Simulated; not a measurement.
# Band gap of MoS2 (layers cut from the bulk crystal) from density functionals to GW, part 2 of 2

Wanted: a ladder of band gaps for MoS2 (layers cut from the bulk crystal), from density functionals to G0W0.

Density functionals, hybrids and G0W0, plane waves, PAW. Known limits of the many-body steps: finite bands, screening cutoff and k mesh; no spin-orbit coupling in G0W0; screening cutoff under 40 eV in some runs.

So far. Step 3 (PBEsol+SOC on the 9×9×1 mesh): Over mesh and listed points the gap is 0.967 eV, from k = Γ to k = (0.167, 0.167, 0.000). The least direct gap found is 1.693 eV, at k = (0.333, 0.333, 0.000). On the 9×9×1 mesh alone the same run gives 1.039 eV, so that mesh misses an edge of PBEsol+SOC: 1.039 − 0.967 = +0.072 eV.

## Step 5: G0W0@PBEsol, 9×9×1 mesh, 459 empty bands, screening to 70 eV

G0W0 replaces the xc potential by a self-energy built once from the orbitals of the start. Levels are corrected in the window of bands that the input names, at points of the mesh.

This step: G0W0 on PBEsol, plane waves, PAW.

Contents of input.yaml:

```yaml
crystal:
  lattice:
    - [3.1159354134, 0.0, 0.0]
    - [-1.5579677067, 2.6984792245, 0.0]
    - [0.0, 0.0, 41.1]
  atoms:
    - { symbol: S, position: [0.75, 0.25, 0.3913035807] }
    - { symbol: Mo, position: [0.0833333333, 0.9166666667, 0.4293211698] }
    - { symbol: S, position: [0.75, 0.25, 0.4673199411] }
    - { symbol: S, position: [0.0833333333, 0.9166666667, 0.5326951637] }
    - { symbol: Mo, position: [0.4166666667, 0.5833333333, 0.5706364349] }
    - { symbol: S, position: [0.0833333333, 0.9166666667, 0.6086964193] }
  periodic: [true, true, false]
kpoints:
  mp_grid: { grid: [9, 9, 1] }
hamiltonian:
  xc: pbesol
scf:
  occupations: { method: fixed }
  convergence: { dr2_threshold: 1.0e-10 }
gw:
  n_empty_bands: 459
  ecut_chi: 70.0
  qp_bands: [v2, c2]
  qp_kpoints: band_edges
  screening: { model: contour_deformation }
```

The run is started by

```sh
$ dft run input.yaml --threads 3 --pin off --max-ram 92160MiB --backend cuda --events-out ev --progress --plain --runs-dir out --devices 1 --max-vram 13GiB
```

Numbers of over 12 decimals in the logs are rounded to 6 here.

Output:

```text
GPUs: using 1 of 1 available (devices: 1).
[...]
GPU FFT provider: cuFFT
GPU libraries: cuBLAS 13.8.2, cuFFT 12.4.0, cuSOLVER 12.3.4
Crystal: 6 atoms, lattice volume = 345.581 Å³
Basis set: ecut = 420 eV, 6701 PW (Γ)
Bands: 32, of which v1, the nominal top of the filled ones, is band 26 counted from 1 (25 counted from 0)
Symmetry: 6 space group operations
[...]
k-points: 12 of 81 (time reversal used)
[...]
1    28     -3.2612   -13.7870    -3.9962   -18.5268  0.7376    -2.5035    -2.5175  root
[...]
11    25     -6.0086   -19.2230     0.5669   -18.8672  0.7363    -5.7982    -5.7975  root
    11    26     -5.8765   -19.2866     0.5544   -18.9491  0.7363    -5.6602    -5.6596  root
    11    27     -4.1065   -16.1633    -3.6850   -20.6754  0.7335    -3.2645    -3.2796  root
    11    28     -4.0040   -16.1754    -3.6706   -20.6739  0.7335    -3.1610    -3.1761  root
[key lines of the parts left out:]
SCF converged after 15 iterations
Free energy (F): -13340.257615 eV
Fermi energy:    -5.219270 eV
```

Run time: 2.3 min. Hardware: 1 × NVIDIA H100 80GB HBM3 (shared by 6 runs) with 3 threads of AMD EPYC 7R13 (Zen 3), shared host; peak memory 2.3 GiB.

Numbers from this step:

```yaml
bands_summed: 485
plane_waves_in_the_screening_matrix: 453
g0w0_gap_over_the_corrected_points: 1.634 eV
k_of_the_valence_top: 0, 0, 0
k_of_the_conduction_bottom: 0.1111, 0.2222, 0
starting_gap_on_the_mesh: 1.063 eV
z_at_the_valence_top: 0.7409
z_at_the_conduction_bottom: 0.7419
least_direct_g0w0_gap_over_the_corrected_points: 2.380 eV
```

Over 10 of 12 irreducible mesh points the G0W0 gap is 1.634 eV, from k = Γ to k = (0.111, 0.222, 0.000). The PBEsol gap of this run on the mesh is 1.063 eV. The two states that bound the G0W0 gap lie that far apart at the start, so the correction of the gap is 1.634 − 1.063 = +0.571 eV.

## Step 6: All levels together

Each gap is the least one over the points named; times are wall times on shared hosts, not benchmarks. A G0W0 time includes the run's own self-consistent start. Runs with listed points see these and the mesh alone, so an edge that moves elsewhere is missed. Rows marked * are further runs, not shown as steps, whose inputs differ from the G0W0 step on the same start in the columns given; solver thresholds can differ too.

| level | mesh | files, cutoff | bands summed, screening | points | gap (eV) | valence top | conduction bottom | least direct gap (eV) | time |
| --- | --- | --- | --- | --- | --- | --- | --- | --- | --- |
| PBEsol | 9×9×1 | soft_2 PAW, 420 eV | - | mesh and path | 0.992 | Γ | (0.167, 0.167, 0.000) | 1.770 | 12 s |
| PBEsol+SOC | 9×9×1 | soft_2 PAW, 420 eV | - | mesh and listed points | 0.967 | Γ | (0.167, 0.167, 0.000) | 1.693 | 11 s |
| HSE06 | 9×9×1 | soft_2 PAW, 420 eV | - | mesh and listed points | 1.607 | Γ | (0.167, 0.167, 0.000) | 2.264 | 61 s |
| G0W0@PBEsol* | 9×9×1 | soft_2 PAW, 420 eV | 209, 38 eV | 10 of 12 irreducible mesh points | 1.582 | Γ | (0.111, 0.222, 0.000) | 2.402 | 49 s |
| G0W0@PBEsol | 9×9×1 | soft_2 PAW, 420 eV | 485, 70 eV | 10 of 12 irreducible mesh points | 1.634 | Γ | (0.111, 0.222, 0.000) | 2.380 | 2.3 min |

## Step 7: Results

- PBEsol, over mesh and path: 0.992 eV
- PBEsol+SOC, over mesh and listed points: 0.967 eV
- HSE06, over mesh and listed points: 1.607 eV
- G0W0@PBEsol (485 bands, 9×9×1), over 10 of 12 irreducible mesh points: 1.634 eV
- known limits: finite bands, screening cutoff and k mesh; no spin-orbit coupling in G0W0; screening cutoff under 40 eV in some runs

In words: The rows run from 0.967 eV (PBEsol+SOC) to 1.634 eV (G0W0@PBEsol (485 bands, 9×9×1)). They differ in bands and screening cutoff of G0W0 and the points over which the gap was sought as well as in level, so only pairs that share these are like for like. PBEsol+SOC against PBEsol: 0.967 − 0.992 = −0.025 eV, with the same mesh, set of files (read in its fully relativistic form for the spin-orbit run) and cutoff, and both edges at the same k points. The spin-orbit run sees mesh and listed points alone, so its gap is an upper bound: the coupling can move an edge off these points, the more so as this crystal has no centre of inversion, and the change over the zone, its sign included where it is small, is not known. HSE06 against PBEsol: 1.607 − 0.992 = +0.615 eV, with the same mesh, files and cutoff, and both edges at the same k points. G0W0@PBEsol (485 bands, 9×9×1) moves the gap of its own start on the mesh by 1.634 − 1.063 = +0.571 eV, between the same two levels. Over mesh and path, PBEsol puts the conduction bottom at k = (0.167, 0.167, 0.000), where no G0W0 correction was computed. The G0W0 gap over the whole zone is therefore not known from this run; at its settings it can only be equal to or under the 1.634 eV found, and no correction is carried over from another point. For the start itself the gap is 0.992 eV over mesh and path and 1.063 eV on the mesh of the G0W0 run. What spin-orbit coupling does to the G0W0 levels was not computed, so no sum with the G0W0 gap is formed. For G0W0@PBEsol: from 209 bands and 38 eV to 485 bands and 70 eV the gap moves by 1.634 − 1.582 = +0.052 eV; bands and screening cutoff rise together, so their parts are not told apart. Two runs can't test a law of convergence, so the limit is not known. The G0W0 runs are scalar-relativistic. No pair of G0W0 runs that differ in the mesh alone is shown (9×9×1 is a supercell whose nearest images lie 28 Å apart), so the error from the mesh is not known here. G0W0 is shown with one set of atomic data (soft_2 PAW), so the error from the files is not known here. A screening cutoff under 40 eV is crude: G0W0@PBEsol with 209 bands at 38 eV.

[Paths, hosts, dates, memory and timing lines, banners, echoed tables and standing remarks are left out of the program output.]

[Logs are printed without paths, hosts, clocks, repeated set-up lines and the standing remarks that a program may print on its own settings, such as how far it seeks lower states.]

[Runs of the session that timed out or met a known fault of the program may be left out.]

[Cells called generated may have been cut or substituted from an entry of the Crystallography Open Database or the Materials Project.]

[Hosts, paths, dates, database ids (printed as entryN), source tags and the programs' standing remarks are cut or masked in the printed files.]
